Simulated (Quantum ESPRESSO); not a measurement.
# MgCo3C: parallel and opposed starts, part 2 of 2

Does MgCo3C prefer parallel or opposed moments, or none?

Quantum ESPRESSO 7.5; PBE; plane waves with GBRV 1.5 PBE potentials, no spin-orbit coupling.

So far, absolute magnetization (μB): step 2 (run 1 (ferro +++)) 1.36.

### 3. Start 2: ferri ++−

pw.in reads:

```
&CONTROL
  calculation = 'scf'
  prefix = 'pwscf'
  outdir = './tmp'
  pseudo_dir = './pseudo'
  disk_io = 'nowf'
/
&SYSTEM
  ibrav = 0
  celldm(1) = 8
  nat = 5
  ntyp = 4
  ecutwfc = 40
  ecutrho = 280
  nbnd = 44
  occupations = 'smearing'
  smearing = 'fd'
  degauss = 0.00367493
  nspin = 2
  starting_magnetization(1) = 0
  starting_magnetization(2) = 0.1176
  starting_magnetization(3) = -0.1176
  starting_magnetization(4) = 0
/
&ELECTRONS
  conv_thr = 1d-08
  electron_maxstep = 150
  mixing_beta = 0.3
/
ATOMIC_SPECIES
Mg     24.3050 mg_pbe_v1.4.uspp.F.UPF
Co1    58.9332 co_pbe_v1.2.uspp.F.UPF
Co2    58.9332 co_pbe_v1.2.uspp.F.UPF
C      12.0110 c_pbe_v1.2.uspp.F.UPF
CELL_PARAMETERS alat
   0.8887359027564    0.0000000000000    0.0000000000000
   0.0000000000000    0.8887359027564    0.0000000000000
   0.0000000000000    0.0000000000000    0.8887359027564
ATOMIC_POSITIONS crystal
Mg      0.0000000000    0.0000000000    0.0000000000
Co1     0.0000000000    0.5000000000    0.5000000000
Co1     0.5000000000    0.0000000000    0.5000000000
Co2     0.5000000000    0.5000000000    0.0000000000
C       0.5000000000    0.5000000000    0.5000000000
K_POINTS automatic
8 8 8 0 0 0
```

Started as:

```sh
OMP_NUM_THREADS=1 mpirun -n 2 pw.x -nk 2 -in pw.in > pw.out
```

What it wrote:

```text
[banner, memory and clock lines left out]
Program PWSCF v.7.5 starts

     Message from routine setup:
     using ibrav=0 with symmetry is DISCOURAGED, use correct ibrav instead

     bravais-lattice index     =            0
     lattice parameter (alat)  =       8.0000  a.u.
     unit-cell volume          =     359.4083 (a.u.)^3
     number of atoms/cell      =            5
     number of atomic types    =            4
     number of electrons       =        65.00
     number of Kohn-Sham states=           44
     kinetic-energy cutoff     =      40.0000  Ry
     charge density cutoff     =     280.0000  Ry
     scf convergence threshold =      1.0E-08
     mixing beta               =       0.3000
     number of iterations used =            8  plain     mixing
     Exchange-correlation= SLA  PW   PBE  PBE
                           (   1   4   3   4   0   0   0)

     celldm(1)=   8.000000  celldm(2)=   0.000000  celldm(3)=   0.000000
     celldm(4)=   0.000000  celldm(5)=   0.000000  celldm(6)=   0.000000

     crystal axes: (cart. coord. in units of alat)
               a(1) = (   0.888736   0.000000   0.000000 )
               a(2) = (   0.000000   0.888736   0.000000 )
               a(3) = (   0.000000   0.000000   0.888736 )

     reciprocal axes: (cart. coord. in units 2 pi/alat)
               b(1) = (  1.125194  0.000000  0.000000 )
               b(2) = (  0.000000  1.125194  0.000000 )
               b(3) = (  0.000000  0.000000  1.125194 )

     PseudoPot. # 1 for Mg read from file:
     mg_pbe_v1.4.uspp.F.UPF
     Pseudo is Ultrasoft, Zval = 10.0

     PseudoPot. # 2 for Co read from file:
     co_pbe_v1.2.uspp.F.UPF
     Pseudo is Ultrasoft + core correction, Zval = 17.0

     PseudoPot. # 3 for Co read from file:
     co_pbe_v1.2.uspp.F.UPF
     Pseudo is Ultrasoft + core correction, Zval = 17.0

     PseudoPot. # 4 for C  read from file:
     c_pbe_v1.2.uspp.F.UPF
     Pseudo is Ultrasoft + core correction, Zval =  4.0

     atomic species   valence    mass     pseudopotential
     Mg               10.00    24.30500     Mg( 1.00)
     Co1              17.00    58.93320     Co( 1.00)
     Co2              17.00    58.93320     Co( 1.00)
     C                 4.00    12.01100     C ( 1.00)

     Starting magnetic structure
     atomic species   magnetization
     Mg              0.000
     Co1             0.118
     Co2            -0.118
     C               0.000

     16 Sym. Ops., with inversion, found

   Cartesian axes

     site n.     atom                  positions (alat units)
         1        Mg     tau(   1) = (   0.0000000   0.0000000   0.0000000  )
         2        Co1    tau(   2) = (   0.0000000   0.4443680   0.4443680  )
         3        Co1    tau(   3) = (   0.4443680   0.0000000   0.4443680  )
         4        Co2    tau(   4) = (   0.4443680   0.4443680   0.0000000  )
         5        C      tau(   5) = (   0.4443680   0.4443680   0.4443680  )

     number of k points=    75  Fermi-Dirac smearing, width (Ry)=  0.0037
                       cart. coord. in units 2pi/alat
        k(    1) = (   0.0000000   0.0000000   0.0000000), wk =   0.0019531
        k(    2) = (   0.0000000   0.0000000   0.1406492), wk =   0.0039062
        k(    3) = (   0.0000000   0.0000000   0.2812984), wk =   0.0039062
        k(    4) = (   0.0000000   0.0000000   0.4219476), wk =   0.0039062
        k(    5) = (   0.0000000   0.0000000  -0.5625968), wk =   0.0019531
        [... 70 further k-points ...]

     Dense  grid:    28425 G-vectors     FFT dimensions: (  40,  40,  40)

     Smooth grid:    12197 G-vectors     FFT dimensions: (  30,  30,  30)

     Check: negative core charge=   -0.000040
     Generating pointlists ...
     new r_m :   0.2592 (alat units)  2.0738 (a.u.) for type    1
     new r_m :   0.1833 (alat units)  1.4664 (a.u.) for type    2
     new r_m :   0.1833 (alat units)  1.4664 (a.u.) for type    3
     new r_m :   0.1833 (alat units)  1.4664 (a.u.) for type    4

     Initial potential from superposition of free atoms

     starting charge      61.6997, renormalised to      65.0000
     Starting wfcs are   48 randomized atomic wfcs

     Self-consistent Calculation

     iteration #  1     ecut=    40.00 Ry     beta= 0.30
     Davidson diagonalization with overlap
     ethr =  1.00E-02,  avg # of iterations =  4.1

     total energy              =   -1022.88143557 Ry
     estimated scf accuracy    <      32.01719357 Ry

     total magnetization       =     1.00 Bohr mag/cell
     absolute magnetization    =     3.41 Bohr mag/cell

     iteration #  2     ecut=    40.00 Ry     beta= 0.30
     Davidson diagonalization with overlap
     ethr =  1.00E-02,  avg # of iterations =  3.0

     total energy              =   -1029.99659159 Ry
     estimated scf accuracy    <      18.33489676 Ry

     total magnetization       =     0.18 Bohr mag/cell
     absolute magnetization    =     0.73 Bohr mag/cell

     [... further iterations left out ...]

     iteration # 18     ecut=    40.00 Ry     beta= 0.30
     Davidson diagonalization with overlap
     ethr =  3.71E-10,  avg # of iterations =  2.0

     total energy              =   -1032.29611023 Ry
     estimated scf accuracy    <       0.00000029 Ry

     total magnetization       =     1.02 Bohr mag/cell
     absolute magnetization    =     1.36 Bohr mag/cell

     iteration # 19     ecut=    40.00 Ry     beta= 0.30
     Davidson diagonalization with overlap
     ethr =  3.71E-10,  avg # of iterations =  1.0

     Magnetic moment per site  (integrated on atomic sphere of radius R)
     atom   1 (R=0.259)  charge=  8.7711  magn= -0.0252
     atom   2 (R=0.183)  charge= 14.1186  magn=  0.3768
     atom   3 (R=0.183)  charge= 14.1186  magn=  0.3768
     atom   4 (R=0.183)  charge= 14.1185  magn=  0.3770
     atom   5 (R=0.183)  charge=  2.8879  magn= -0.0394

     End of self-consistent calculation

     Number of k-points >= 100: set verbosity='high' to print the bands.

     the Fermi energy is    14.9405 ev

!    total energy              =   -1032.29611028 Ry
     estimated scf accuracy    <          7.2E-09 Ry
     smearing contrib. (-TS)   =      -0.00175072 Ry
     internal energy E=F+TS    =   -1032.29435956 Ry

     The total energy is F=E-TS. E is the sum of the following terms:
     one-electron contribution =    -625.65835250 Ry
     hartree contribution      =     344.52365297 Ry
     xc contribution           =    -118.71320373 Ry
     ewald contribution        =    -632.44645629 Ry

     total magnetization       =     1.02 Bohr mag/cell
     absolute magnetization    =     1.36 Bohr mag/cell

     convergence has been achieved in  19 iterations
```

The job ended after 2.2 min (2 MPI ranks of Arm Neoverse V2, shared host; peak memory 0.41 GiB; 4.3 min of CPU time).

Spin moment in the atom's sphere by atom:

```
atom  spin moment in the atom's sphere (μB)
 Mg1                                 -0.025
 Co2                                  0.377
 Co3                                  0.377
 Co4                                  0.377
  C5                                 -0.039
```

Numbers from this step:

| Quantity | Value |
| --- | --- |
| smearing term TS | 0.02382 eV |
| magnetization | 1.022 μB |
| absolute magnetization | 1.363 μB |
| final state | ferromagnetic |

The typed signs were not kept.

Spin density in the ac plane at fractional y = 0.500, with atoms of Co and C within 0.2 Å of it.

Values in e/Å³, 14 rows by 14 columns, each cell a mean:
```
0.0 0.0 0.0 0.0 0.1 0.3 0.6 0.6 0.5 0.2 0.0 0.0 0.0 0.0
0.0 0.0 0.0 0.0 0.0 0.1 0.1 0.1 0.1 0.1 0.0 0.0 0.0 0.0
0.0 0.0 0.0 0.0 0.0 0.0 0.0 0.0 0.0 0.0 0.0 0.0 0.0 0.0
0.0 0.0 0.0 0.0 0.0 0.0 0.0 0.0 0.0 0.0 0.0 0.0 0.0 0.0
0.2 0.1 0.0 0.0 0.0 0.0 0.0 0.0 0.0 0.0 0.0 0.0 0.1 0.2
0.8 0.4 0.1 0.0 0.0 0.0 0.0 0.0 0.0 0.0 0.0 0.0 0.1 0.5
1.3 0.4 0.0 0.0 0.0 0.0 0.0 0.0 0.0 0.0 0.0 0.0 0.1 0.6
1.0 0.4 0.1 0.0 0.0 0.0 0.0 0.0 0.0 0.0 0.0 0.0 0.1 0.6
0.4 0.2 0.1 0.0 0.0 0.0 0.0 0.0 0.0 0.0 0.0 0.0 0.1 0.3
0.1 0.0 0.0 0.0 0.0 0.0 0.0 0.0 0.0 0.0 0.0 0.0 0.0 0.1
0.0 0.0 0.0 0.0 0.0 0.0 0.0 0.0 0.0 0.0 0.0 0.0 0.0 0.0
0.0 0.0 0.0 0.0 0.0 0.1 0.1 0.0 0.1 0.0 0.0 0.0 0.0 0.0
0.0 0.0 0.0 0.0 0.0 0.2 0.4 0.4 0.4 0.1 0.0 0.0 0.0 0.0
0.0 0.0 0.0 0.0 0.1 0.4 1.0 1.3 0.8 0.2 0.0 0.0 0.0 0.0
```
Columns run along a (3.8 Å), rows up along c (3.8 Å). Atoms in or near the plane, at fractional coordinates: Co at (0.00, 0.50), Co at (0.50, 0.00), C at (0.50, 0.50).

Valence density in the ac plane at fractional y = 0.500, with atoms of Co and C within 0.2 Å of it. It is the smooth field of the valence electrons, not physical close to the nuclei.

Ten steps, logarithmic in the rise over the least value, from '_' (0 e/Å³) to '@' (43 e/Å³), each cell a mean:
```
________::++%%@@##==..______
________..--++**++::..______
__________..::--::..________
::....__......::....____....
++==::....::::::::......::==
%%##==::::::------::..::++##
@@%%++::::----::--::::--**@@
@@##==::::::------::..::++%%
**++::....::::--::::....--++
::::..__....::::::....__..::
__________..::::::..________
________..::==++==::..______
________::++##%%##==..______
________::**@@@@%%++::______
```
Columns run along a (3.8 Å), rows up along c (3.8 Å). Atoms in or near the plane, at fractional coordinates: Co at (0.00, 0.50), Co at (0.50, 0.00), C at (0.50, 0.50).

### 4. Run 3 (no spin polarisation)

pw.in reads:

```
&CONTROL
  calculation = 'scf'
  prefix = 'pwscf'
  outdir = './tmp'
  pseudo_dir = './pseudo'
  disk_io = 'nowf'
/
&SYSTEM
  ibrav = 0
  celldm(1) = 8
  nat = 5
  ntyp = 3
  ecutwfc = 40
  ecutrho = 280
  nbnd = 43
  occupations = 'smearing'
  smearing = 'fd'
  degauss = 0.00367493
/
&ELECTRONS
  conv_thr = 1d-08
  electron_maxstep = 150
  mixing_beta = 0.3
/
ATOMIC_SPECIES
Mg     24.3050 mg_pbe_v1.4.uspp.F.UPF
Co     58.9332 co_pbe_v1.2.uspp.F.UPF
C      12.0110 c_pbe_v1.2.uspp.F.UPF
CELL_PARAMETERS alat
   0.8887359027564    0.0000000000000    0.0000000000000
   0.0000000000000    0.8887359027564    0.0000000000000
   0.0000000000000    0.0000000000000    0.8887359027564
ATOMIC_POSITIONS crystal
Mg      0.0000000000    0.0000000000    0.0000000000
Co      0.0000000000    0.5000000000    0.5000000000
Co      0.5000000000    0.0000000000    0.5000000000
Co      0.5000000000    0.5000000000    0.0000000000
C       0.5000000000    0.5000000000    0.5000000000
K_POINTS automatic
8 8 8 0 0 0
```

What it wrote:

```text
     [... lines left out ...]
Program PWSCF v.7.5 starts
     [... lines left out ...]
     number of atoms/cell      =            5
     [... lines left out ...]
     number of electrons       =        65.00
     number of Kohn-Sham states=           43
     kinetic-energy cutoff     =      40.0000  Ry
     charge density cutoff     =     280.0000  Ry
     scf convergence threshold =      1.0E-08
     [... lines left out ...]
     48 Sym. Ops., with inversion, found
     [... lines left out ...]
     number of k points=    35  Fermi-Dirac smearing, width (Ry)=  0.0037
     [... lines left out ...]
     iteration # 12     ecut=    40.00 Ry     beta= 0.30
     [... lines left out ...]
     the Fermi energy is    14.8837 ev
!    total energy              =   -1032.29414269 Ry
     estimated scf accuracy    <          5.4E-09 Ry
     smearing contrib. (-TS)   =      -0.00325256 Ry
     [... lines left out ...]
     convergence has been achieved in  12 iterations
```

Elapsed: 23 s, on 2 MPI ranks; peak memory 0.25 GiB; 45 s of CPU time.

This step gave:

| Property | Result |
| --- | --- |
| smearing term TS | 0.04425 eV |
| final state | non-magnetic (no spin polarisation) |

### 5. The states side by side

An order is kept where moments of 0.15 μB or more survive with the typed signs; meshes match where a doubled cell samples the same k points as the first cell.

Orders:

```
               start    final state  typed order kept  energy over the lowest (meV a seeded atom)  largest site moment (μB)  net moment (μB a cell of the first run)  mesh matched  CPU time (s)
           ferro +++  ferromagnetic               yes                                           0                    0.3767                                    1.022           yes         116.6
           ferri ++-  ferromagnetic                no                                           0                     0.377                                    1.022           yes         260.9
no spin polarisation   non-magnetic                 -                                       8.924                         0                                        0           yes         45.14
```

### 6. Summary of results

| Quantity | Value |
| --- | --- |
| lowest state found | ferromagnetic (from ferro +++ and ferri ++-) |
| largest site moment | 0.377 μB |
| state without moments | 8.92 meV a seeded atom higher |

What this shows: At this level spin polarisation gains little. 1 start left the typed signs, so such an energy belongs to the state reached, not the one typed. Only these 3 starts were compared; other wavevectors, canted and longer-period orders were not.

[Logs and program files are shortened in this print: banners, set-up blocks, solver, clock and traceback lines can be left out without a mark of their own.]

[Logs are printed without paths, hosts, clocks, repeated set-up lines and the standing remarks that a program may print on its own settings, such as how far it seeks lower states.]

[Hosts, paths, dates, database ids (printed as entryN), source tags and the programs' standing remarks are cut or masked in the printed files.]

[Where a cell is said to come from a database of computed structures, the database is the Materials Project.]
